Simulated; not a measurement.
**Charge state −1 of V_F (site 2) in CsCaF3 (Pm-3m)**

Wanted: the geometry of V_F (site 2) at charge −1 in CsCaF3 (Pm-3m), and the states that it brings. We take a cell of 60 host atoms with 1 F taken out.

Calculated with an electronic-structure code; plane-wave PAW DFT, PBEsol and r2SCAN; relaxation and single points of a defect supercell at fixed charge in a uniform background.

## Step 1: The starting structure

The cell holds 59 atoms: 12 Cs, 12 Ca and 35 F. Cell: a = 10.048 Å, b = 12.710 Å, c = 8.987 Å, α = 90.0°, β = 90.0°, γ = 108.4°. It derives from CsCaF3 (space group Pm-3m). Nearest the centre at fractional (0.667, 0.417, 0.500): Ca6 at 2.25 Å, Ca21 at 2.25 Å, F9 at 3.18 Å, F24 at 3.18 Å, Cs45 at 3.18 Å, Cs18 at 3.18 Å, F11 at 3.18 Å, F26 at 3.18 Å. The cell carries charge −1.

Known beforehand: the electronic dielectric constant, 2.41, and the static one, 9.75, from a response run on this crystal (DFPT, PBEsol) at that run's own cell.

The cell's shortest repeat is 9.0 Å.

## Step 2: Geometry, PBEsol

Each atom starts 0.05 Å or so off its site in a random direction: a symmetric start keeps its symmetry, and would miss off-centre moves and Jahn–Teller distortions. Forces are taken at one point at (¼, ¼, ¼). The cell holds 1 electron more than the neutral one, with a uniform background that keeps it neutral on the whole.

qm1.relax/input.yaml reads:

```yaml
crystal:
  lattice:
    - [8.98746522, 4.49373261, 0.0]
    - [-8.98746522, 8.98746522, 0.0]
    - [0.0, 0.0, 8.98746522]
  atoms:
    - { symbol: Cs, position: [0.0, 0.0, 0.0] }
    - { symbol: Cs, position: [0.33333333, 0.33333333, 0.0] }
    - { symbol: Cs, position: [0.66666667, 0.16666667, 0.0] }
    - { symbol: Ca, position: [0.0, 0.25, 0.25] }
    - { symbol: Ca, position: [0.33333333, 0.08333333, 0.25] }
    - { symbol: Ca, position: [0.66666667, 0.41666667, 0.25] }
    - { symbol: F, position: [0.16666667, 0.16666667, 0.25] }
    - { symbol: F, position: [0.5, 0.0, 0.25] }
    - { symbol: F, position: [0.83333333, 0.33333333, 0.25] }
    - { symbol: F, position: [0.16666667, 0.41666667, 0.25] }
    - { symbol: F, position: [0.5, 0.25, 0.25] }
    - { symbol: F, position: [0.83333333, 0.08333333, 0.25] }
    - { symbol: F, position: [0.0, 0.25, 0.0] }
    - { symbol: F, position: [0.33333333, 0.08333333, 0.0] }
    - { symbol: F, position: [0.66666667, 0.41666667, 0.0] }
    - { symbol: Cs, position: [0.0, 0.0, 0.5] }
    - { symbol: Cs, position: [0.33333333, 0.33333333, 0.5] }
    - { symbol: Cs, position: [0.66666667, 0.16666667, 0.5] }
    - { symbol: Ca, position: [0.0, 0.25, 0.75] }
    - { symbol: Ca, position: [0.33333333, 0.08333333, 0.75] }
    - { symbol: Ca, position: [0.66666667, 0.41666667, 0.75] }
    - { symbol: F, position: [0.16666667, 0.16666667, 0.75] }
    - { symbol: F, position: [0.5, 0.0, 0.75] }
    - { symbol: F, position: [0.83333333, 0.33333333, 0.75] }
    - { symbol: F, position: [0.16666667, 0.41666667, 0.75] }
    - { symbol: F, position: [0.5, 0.25, 0.75] }
    - { symbol: F, position: [0.83333333, 0.08333333, 0.75] }
    - { symbol: F, position: [0.0, 0.25, 0.5] }
    - { symbol: F, position: [0.33333333, 0.08333333, 0.5] }
    - { symbol: Cs, position: [0.0, 0.5, 0.0] }
    - { symbol: Cs, position: [0.33333333, 0.83333333, 0.0] }
    - { symbol: Cs, position: [0.66666667, 0.66666667, 0.0] }
    - { symbol: Ca, position: [0.0, 0.75, 0.25] }
    - { symbol: Ca, position: [0.33333333, 0.58333333, 0.25] }
    - { symbol: Ca, position: [0.66666667, 0.91666667, 0.25] }
    - { symbol: F, position: [0.16666667, 0.66666667, 0.25] }
    - { symbol: F, position: [0.5, 0.5, 0.25] }
    - { symbol: F, position: [0.83333333, 0.83333333, 0.25] }
    - { symbol: F, position: [0.16666667, 0.91666667, 0.25] }
    - { symbol: F, position: [0.5, 0.75, 0.25] }
    - { symbol: F, position: [0.83333333, 0.58333333, 0.25] }
    - { symbol: F, position: [0.0, 0.75, 0.0] }
    - { symbol: F, position: [0.33333333, 0.58333333, 0.0] }
    - { symbol: F, position: [0.66666667, 0.91666667, 0.0] }
    - { symbol: Cs, position: [0.0, 0.5, 0.5] }
    - { symbol: Cs, position: [0.33333333, 0.83333333, 0.5] }
    - { symbol: Cs, position: [0.66666667, 0.66666667, 0.5] }
    - { symbol: Ca, position: [0.0, 0.75, 0.75] }
    - { symbol: Ca, position: [0.33333333, 0.58333333, 0.75] }
    - { symbol: Ca, position: [0.66666667, 0.91666667, 0.75] }
    - { symbol: F, position: [0.16666667, 0.66666667, 0.75] }
    - { symbol: F, position: [0.5, 0.5, 0.75] }
    - { symbol: F, position: [0.83333333, 0.83333333, 0.75] }
    - { symbol: F, position: [0.16666667, 0.91666667, 0.75] }
    - { symbol: F, position: [0.5, 0.75, 0.75] }
    - { symbol: F, position: [0.83333333, 0.58333333, 0.75] }
    - { symbol: F, position: [0.0, 0.75, 0.5] }
    - { symbol: F, position: [0.33333333, 0.58333333, 0.5] }
    - { symbol: F, position: [0.66666667, 0.91666667, 0.5] }
  host:
    repeats: [1, 2, 2]
    atoms:
      - { symbol: Cs, position: [0.0, 0.0, 0.0] }
      - { symbol: Cs, position: [0.33333333, 0.66666667, 0.0] }
      # ... 13 more atoms of the perfect host
total_charge: -1
basis:
  ecutwfc: 420
  xc_grid: 2
hamiltonian:
  xc: pbesol
kpoints:
  mp_grid: { grid: [1, 1, 1], shift: [0.25, 0.25, 0.25] }
scf:
  occupations: { method: fixed }
  max_iter: 80
output:
  forces: true
  charged_corrections:
    epsilon: 2.41
    static_epsilon: 9.75
    defect_position: [0.666667, 0.416667, 0.5]
relax:
  f_tol: 0.02
  max_steps: 80
  random_displacement: { amplitude: 0.05, seed: 1585 }
checkpoint:
  write: "../qm1.relax.run"
  compress: false
  write_wavefunctions: true
  write_every: 100000
```

Launch:

```
$ dft run input.yaml --threads 4 --pin off --max-ram 7536MiB --backend cpu --events-out ev --progress --plain --runs-dir out
```

Numbers of over 12 decimals in the logs are rounded to 6 here.

The log of the run:

```text
[... repeated set-up lines and file paths are left out, and long positions are rounded to six places ...]
Engine: dft, aarch64-unknown-linux-gnu
Pseudopotentials: kind: paw
Pseudopotential: Cs, paw, valence charge 9, recommended cutoff 420 eV (normal), Cs.paw
Pseudopotential: Ca, paw, valence charge 10, recommended cutoff 420 eV (normal), Ca.paw
Pseudopotential: F, paw, valence charge 7, recommended cutoff 420 eV (normal), F.paw
Functional definition: PBEsol
  exchange = pbesol_x
  correlation = pbesol_c
Crystal: 59 atoms, lattice volume = 1088.937 Å³
Basis set: ecut = 420 eV, 21293 PW (Γ), exchange–correlation on 144×180×128 points (8 copies of the dense FFT grid, shifted against one another)
Bands: 296, of which v1, the nominal top of the filled ones, is band 237 counted from 1 (236 counted from 0)
Symmetry: 1 space group operations
k-points: 1
Non-local potential: Cs, projectors of the file, l = 0: 3, l = 1: 2, l = 2: 2, l = 3: 2
Non-local potential: Ca, projectors of the file, l = 0: 3, l = 1: 2, l = 2: 2
Non-local potential: F, projectors of the file, l = 0: 2, l = 1: 2, l = 2: 1
PAW form: soft (Blöchl's): semilocal exchange-correlation on the pseudo side does not see the compensation charge
PAW frozen core: Cs, regenerated for the run's functional, and the local potential with it (the file was generated under x = pbe(κ = 0.804, μ = 0.219515), c = pbe(β = 0.066725))
PAW frozen core: Ca, regenerated for the run's functional, and the local potential with it (the file was generated under x = pbe(κ = 0.804, μ = 0.219515), c = pbe(β = 0.066725))
PAW frozen core: F, regenerated for the run's functional, and the local potential with it (the file was generated under x = pbe(κ = 0.804, μ = 0.219515), c = pbe(β = 0.066725))
PAW one-centre angular grid: Cs, 194 points (default); XC on 64 Gauss nodes
PAW one-centre angular grid: Ca, 110 points (default); XC on 64 Gauss nodes
PAW one-centre angular grid: F, 110 points (default); XC on 64 Gauss nodes
Initial density: superposition of atomic densities (neutral atoms scaled as one to the charged cell's electrons: chi_scale 0, normalization atom), corrected by the library's trained network
Initial wavefunctions: pseudopotential atomic-orbital guess
Functional: x = pbesol(κ = 0.804, μ = 0.123457), c = pbesol(β = 0.046)
SCF iter   1: F=—  HF=-116667.139499 eV  |F-HF|=—  |Δ(HF+E_count)|=         —  Δρ=2.11e-2  dr2=8.26e0  ethr=1.77e-3  ⟨swp⟩=8.0  Hψ=884  notcnv=0  defer=57
preconditioner: auto → Resta (q_TF=auto, 2.375 Å⁻¹)  ε∞=4.1  [insulator: Δε(μ)=2.410 eV  Ē_g=10.838 eV  n_scr=240 (ndim 8)  ℏωp=19.0 eV  f_vac=0.023  ε∞_Penn≈4.1]
SCF iter   2: F=—  HF=-116665.266854 eV  |F-HF|=—  |Δ(HF+E_count)|=    1.87e0  Δρ=7.31e-3  dr2=2.32e0  ethr=1.74e-3  ⟨swp⟩=3.0  Hψ=429  notcnv=0  defer=56
SCF iter   3: F=—  HF=-116664.688235 eV  |F-HF|=—  |Δ(HF+E_count)|=   5.79e-1  Δρ=3.85e-3  dr2=6.78e-1  ethr=4.88e-4  ⟨swp⟩=4.0  Hψ=337  notcnv=0  defer=57
SCF iter   4: F=—  HF=-116664.522894 eV  |F-HF|=—  |Δ(HF+E_count)|=   1.65e-1  Δρ=1.64e-3  dr2=1.38e-1  ethr=1.43e-4  ⟨swp⟩=7.0  Hψ=477  notcnv=0  defer=57
SCF iter   5: F=—  HF=-116664.515036 eV  |F-HF|=—  |Δ(HF+E_count)|=   7.86e-3  Δρ=8.62e-4  dr2=5.67e-2  ethr=2.92e-5  ⟨swp⟩=6.0  Hψ=551  notcnv=0  defer=57
SCF iter   6: F=—  HF=-116664.507831 eV  |F-HF|=—  |Δ(HF+E_count)|=   7.21e-3  Δρ=5.73e-4  dr2=2.58e-2  ethr=1.20e-5  ⟨swp⟩=3.0  Hψ=247  notcnv=0  defer=57
SCF iter   7: F=—  HF=-116664.502654 eV  |F-HF|=—  |Δ(HF+E_count)|=   5.18e-3  Δρ=2.96e-4  dr2=4.81e-3  ethr=5.45e-6  ⟨swp⟩=5.0  Hψ=251  notcnv=0  defer=57
SCF iter   8: F=—  HF=-116664.502171 eV  |F-HF|=—  |Δ(HF+E_count)|=   4.83e-4  Δρ=6.69e-5  dr2=3.42e-4  ethr=1.01e-6  ⟨swp⟩=3.0  Hψ=404  notcnv=0  defer=57
SCF iter   9: F=-116664.502099 eV  HF=-116664.502100 eV  |F-HF|=6.95e-7  |Δ(HF+E_count)|=   7.09e-5  Δρ=1.62e-5  dr2=2.23e-6  ethr=2.11e-9  ⟨swp⟩=5.0  Hψ=1130  notcnv=0
SCF 1 converged in 9 iterations: F = -116664.502099 eV  dr2 = 2.23e-6
  greatest PAW one-centre occupation: 0.996 electrons in one spin orbital (limit 2), on the Ca atom at site 5 (counted from 0), in its partial waves of l = 0
relax step   1: F+E_penalty+E_count = -116664.50209891 eV  Δ(F+E_penalty+E_count) = +0.000e0 eV  max|allowed force component| = 6.704e-1 eV/Å  Δτ_max = 0.0000 Å  (9 SCF iters, dr2 threshold 1.00e-5 eV, accepted)
[... the SCF cycles and remarks between the steps are left out from here to the last step ...]
relax step   2: F+E_penalty+E_count = -116664.82254260 eV  Δ(F+E_penalty+E_count) = -3.204e-1 eV  max|allowed force component| = 3.467e-1 eV/Å  Δτ_max = 0.1971 Å  (7 SCF iters, dr2 threshold 2.81e-5 eV, accepted)
relax step   3: F+E_penalty+E_count = -116665.07452733 eV  Δ(F+E_penalty+E_count) = -2.520e-1 eV  max|allowed force component| = 1.290e-1 eV/Å  Δτ_max = 0.1472 Å  (7 SCF iters, dr2 threshold 7.51e-6 eV, accepted)
relax step   4: F+E_penalty+E_count = -116665.08382779 eV  Δ(F+E_penalty+E_count) = -9.300e-3 eV  max|allowed force component| = 2.162e-2 eV/Å  Δτ_max = 0.0228 Å  (6 SCF iters, dr2 threshold 2.30e-6 eV, accepted)
SCF iter   1: F=—  HF=-116665.092308 eV  |F-HF|=—  |Δ(HF+E_count)|=         —  Δρ=1.75e-3  dr2=1.55e-2  ethr=6.16e-5  ⟨swp⟩=5.0  Hψ=561  notcnv=0  defer=57
SCF iter   2: F=—  HF=-116665.087504 eV  |F-HF|=—  |Δ(HF+E_count)|=   4.80e-3  Δρ=8.11e-4  dr2=3.39e-3  ethr=3.26e-6  ⟨swp⟩=2.0  Hψ=347  notcnv=0  defer=57
SCF iter   3: F=—  HF=-116665.086442 eV  |F-HF|=—  |Δ(HF+E_count)|=   1.06e-3  Δρ=1.12e-4  dr2=4.52e-5  ethr=7.15e-7  ⟨swp⟩=2.0  Hψ=466  notcnv=0  defer=57
SCF iter   4: F=—  HF=-116665.086131 eV  |F-HF|=—  |Δ(HF+E_count)|=   3.12e-4  Δρ=6.47e-5  dr2=2.76e-5  ethr=9.53e-9  ⟨swp⟩=2.0  Hψ=481  notcnv=0  defer=54
SCF iter   5: F=—  HF=-116665.086125 eV  |F-HF|=—  |Δ(HF+E_count)|=   5.70e-6  Δρ=1.12e-5  dr2=1.66e-6  ethr=5.83e-9  ⟨swp⟩=2.0  Hψ=464  notcnv=0  defer=54
SCF iter   6: F=—  HF=-116665.086125 eV  |F-HF|=—  |Δ(HF+E_count)|=   4.14e-7  Δρ=3.63e-6  dr2=1.48e-7  ethr=3.51e-10  ⟨swp⟩=2.0  Hψ=435  notcnv=0  defer=54
SCF iter   7: F=-116665.086125 eV  HF=-116665.086125 eV  |F-HF|=1.13e-8  |Δ(HF+E_count)|=   4.69e-8  Δρ=1.77e-6  dr2=2.20e-8  ethr=2.11e-11  ⟨swp⟩=4.0  Hψ=953  notcnv=0
SCF 5 converged in 7 iterations: F = -116665.086125 eV  dr2 = 2.20e-8
relax step   5: F+E_penalty+E_count = -116665.08612535 eV  Δ(F+E_penalty+E_count) = -2.298e-3 eV  max|allowed force component| = 1.326e-2 eV/Å  Δτ_max = 0.0252 Å  (7 SCF iters, accepted)
NSCF: frozen V_eff on 1 k-points
the band table was solved once a step of the walk had ended and its energy, with any forces and stress, was formed, with the checks that follow a solve (1333 applications of the Hamiltonian). They found nothing against the state; [...]
SCF converged after 7 iterations
Free energy (F): -116665.086125 eV
Harris-Foulkes:  -116665.086125 eV  (|F-HF|=1.13e-8)
Internal energy: -116665.086125 eV  (E = F + TS)
E sigma→0 (E₀):  -116665.086125 eV
Fermi energy:    9.257361 eV
--- Per-component energies (eV) ---
  E_band       = -2972.195617
  E_kinetic    = 12311.248380
  E_local      = -34185.578841  (includes V_loc(G=0)·N_el)
  E_nonlocal   = 3731.931629
  E_hartree    = 12837.685893
  E_xc         = -6498.085139
  E_vxc        = -7164.319388  (∫ρ·V_xc dr)
  E_paw        = -76620.921443  (= ΣΔE_a)
  E_vpaw       = -3340.910786  (= ΣTr[D̂ρ^β])
  E_aug_tail   = 0.071190  (compensation charges beyond the density's cutoff)
  E_ewald      = -28246.078739
  E_core_change = 4.640945  (= ΣΔE_core)
  E_smearing   = -0.000000  (= −TS)
  E_closure    = -0.000000  (closes the sum)
  E_deformation_potential = -14.533096  (in the stress; not in F)
  Σ components = -116665.086125   (vs F -116665.086125, Δ=0.00e0)
--- Forces (eV/Å), atoms counted from 1 ---
  atom   1  Cs     0.00168557    -0.00143805     0.00061767
  atom   2  Cs     0.00194771    -0.00097513     0.00149615
  [... 3 atoms left out ...]
  atom   6  Ca     0.00038452     0.00025042    -0.00181616
  [... 2 atoms left out ...]
  atom   9  F      0.00072222    -0.00107394    -0.00086823
  [... 1 atom left out ...]
  atom  11  F      0.00012650    -0.00655516    -0.00305350
  [... 9 atoms left out ...]
  atom  21  Ca     0.00100253     0.00213849    -0.00137419
  [... 2 atoms left out ...]
  atom  24  F     -0.00108643    -0.00141481     0.00133192
  [... 1 atom left out ...]
  atom  26  F      0.00182517    -0.00379020     0.00302256
  [... 14 atoms left out ...]
  atom  41  F     -0.00008170     0.00581036    -0.00137438
  [... 3 atoms left out ...]
  atom  45  Cs    -0.01326172    -0.00232431    -0.00111144
  [... 1 atom left out ...]
  atom  47  Cs    -0.00678079    -0.00483700    -0.00117988
  [... 8 atoms left out ...]
  atom  56  F     -0.00083022     0.00515299     0.00381754
  [... 3 atoms left out ...]
  max |Σ_I F_I| component: 4.51e-5 eV/Å
--- Charged-cell corrections in eV (Makov–Payne, q = -1.000 e, ε = 9.750) ---
  F (periodic)     = -116665.086125  (uncorrected; the corrections below are reported, never added to it)
  E_corr1          = +0.199289  (monopole, q²α_M/2εL)
  F Makov-Payne    = -116664.886836  (F + E_corr1; no measured alignment; for a localised charge, not one spread in a band: unchecked)
  no potential alignment in this run, which stands beside a crystal: run the host's input off dft write-host-input, and read the two finished runs by dft place-levels (neither reads a slab, a wire or a sheet, whose cell leaves a vacuum)
--- Band table (eV) ---
  k-point 0: bands = ["-32.8617", "-32.8582", "-32.8165", "-32.8144", [... 288 left out ...] "12.3748", "12.4063", "12.4257", "12.4927"]
--- Relaxed structure (5 steps of the walk, 5 accepted, 0 SCFs on fresh bases) ---
  F+E_penalty+E_count = -116665.08612535 eV   max|allowed force component| = 1.326e-2 eV/Å
  atoms:
    - { symbol: Cs, position: [-7.589907284427126e-5, 9.171486933374714e-5, -0.000446] }
    - { symbol: Cs, position: [0.338396, 0.334810, -0.000398] }
    [... 3 atoms left out ...]
    - { symbol: Ca, position: [0.666520, 0.416422, 0.256641] }
    [... 2 atoms left out ...]
    - { symbol: F, position: [0.835093, 0.332004, 0.235722] }
    [... 1 atom left out ...]
    - { symbol: F, position: [0.498109, 0.247661, 0.235584] }
    [... 9 atoms left out ...]
    - { symbol: Ca, position: [0.666542, 0.416536, 0.742707] }
    [... 2 atoms left out ...]
    - { symbol: F, position: [0.834872, 0.331876, 0.763616] }
    [... 1 atom left out ...]
    - { symbol: F, position: [0.497683, 0.247864, 0.763068] }
    [... 14 atoms left out ...]
    - { symbol: F, position: [0.835233, 0.585129, 0.236095] }
    [... 3 atoms left out ...]
    - { symbol: Cs, position: [0.004376, 0.499849, 0.499222] }
    [... 1 atom left out ...]
    - { symbol: Cs, position: [0.666457, 0.669156, 0.499484] }
    [... 8 atoms left out ...]
    - { symbol: F, position: [0.835004, 0.585321, 0.763579] }
    [... 3 atoms left out ...]
```

The job ended after 67 s (4 threads of Arm Neoverse V2, shared host; peak memory 2 GiB).

Relaxation path:

| step | energy less that of the first step (eV) | largest force component (eV/Å) |
| --- | --- | --- |
| 1 | 0.0000 | 0.6704 |
| 2 | -0.3204 | 0.3467 |
| 3 | -0.5724 | 0.1290 |
| 4 | -0.5817 | 0.0216 |
| 5 | -0.5840 | 0.0133 |

The atoms that moved most (Å, from the sites as typed, ahead of the random displacement, the mean shift of all atoms taken out):

| atom | dx | dy | dz | length |
| --- | --- | --- | --- | --- |
| F11 | 0.004 | -0.027 | -0.126 | 0.129 |
| F24 | 0.027 | -0.004 | 0.126 | 0.129 |
| F56 | -0.003 | 0.027 | 0.126 | 0.129 |
| F9 | 0.027 | -0.002 | -0.125 | 0.128 |
| F52 | -0.027 | 0.003 | 0.124 | 0.127 |
| F37 | -0.026 | 0.005 | -0.124 | 0.127 |
| F41 | 0.001 | 0.027 | -0.121 | 0.124 |
| F26 | -0.002 | -0.027 | 0.121 | 0.124 |

The largest force component ends at 0.0133 eV/Å, within the tolerance of 0.02 eV/Å. The energy fell by 0.58 eV, counted from the randomly displaced start.

Neighbours of the ideal centre at the end:

| atom | distance (Å) |
| --- | --- |
| Ca21 | 2.181 |
| Ca6 | 2.187 |
| Cs47 | 3.210 |
| Cs18 | 3.215 |
| Cs45 | 3.219 |
| Cs17 | 3.221 |
| F26 | 3.282 |
| F56 | 3.282 |
| F52 | 3.283 |
| F24 | 3.284 |
| F41 | 3.284 |
| F37 | 3.287 |
| F9 | 3.289 |
| F11 | 3.291 |

[end of part 1 of 2]

[Logs are printed without paths, hosts, clocks, repeated set-up lines and the standing remarks that a program may print on its own settings, such as how far it seeks lower states.]

[Hosts, paths, dates, database ids (printed as entryN), source tags and the programs' standing remarks are cut or masked in the printed files.]

[A defect's name tells the site on which it was built; relaxed atoms can leave that site.]

[For some hosts the program warned that the k-mesh of the response run may be too coarse for force constants and the static dielectric constant; such warnings are not shown here.]
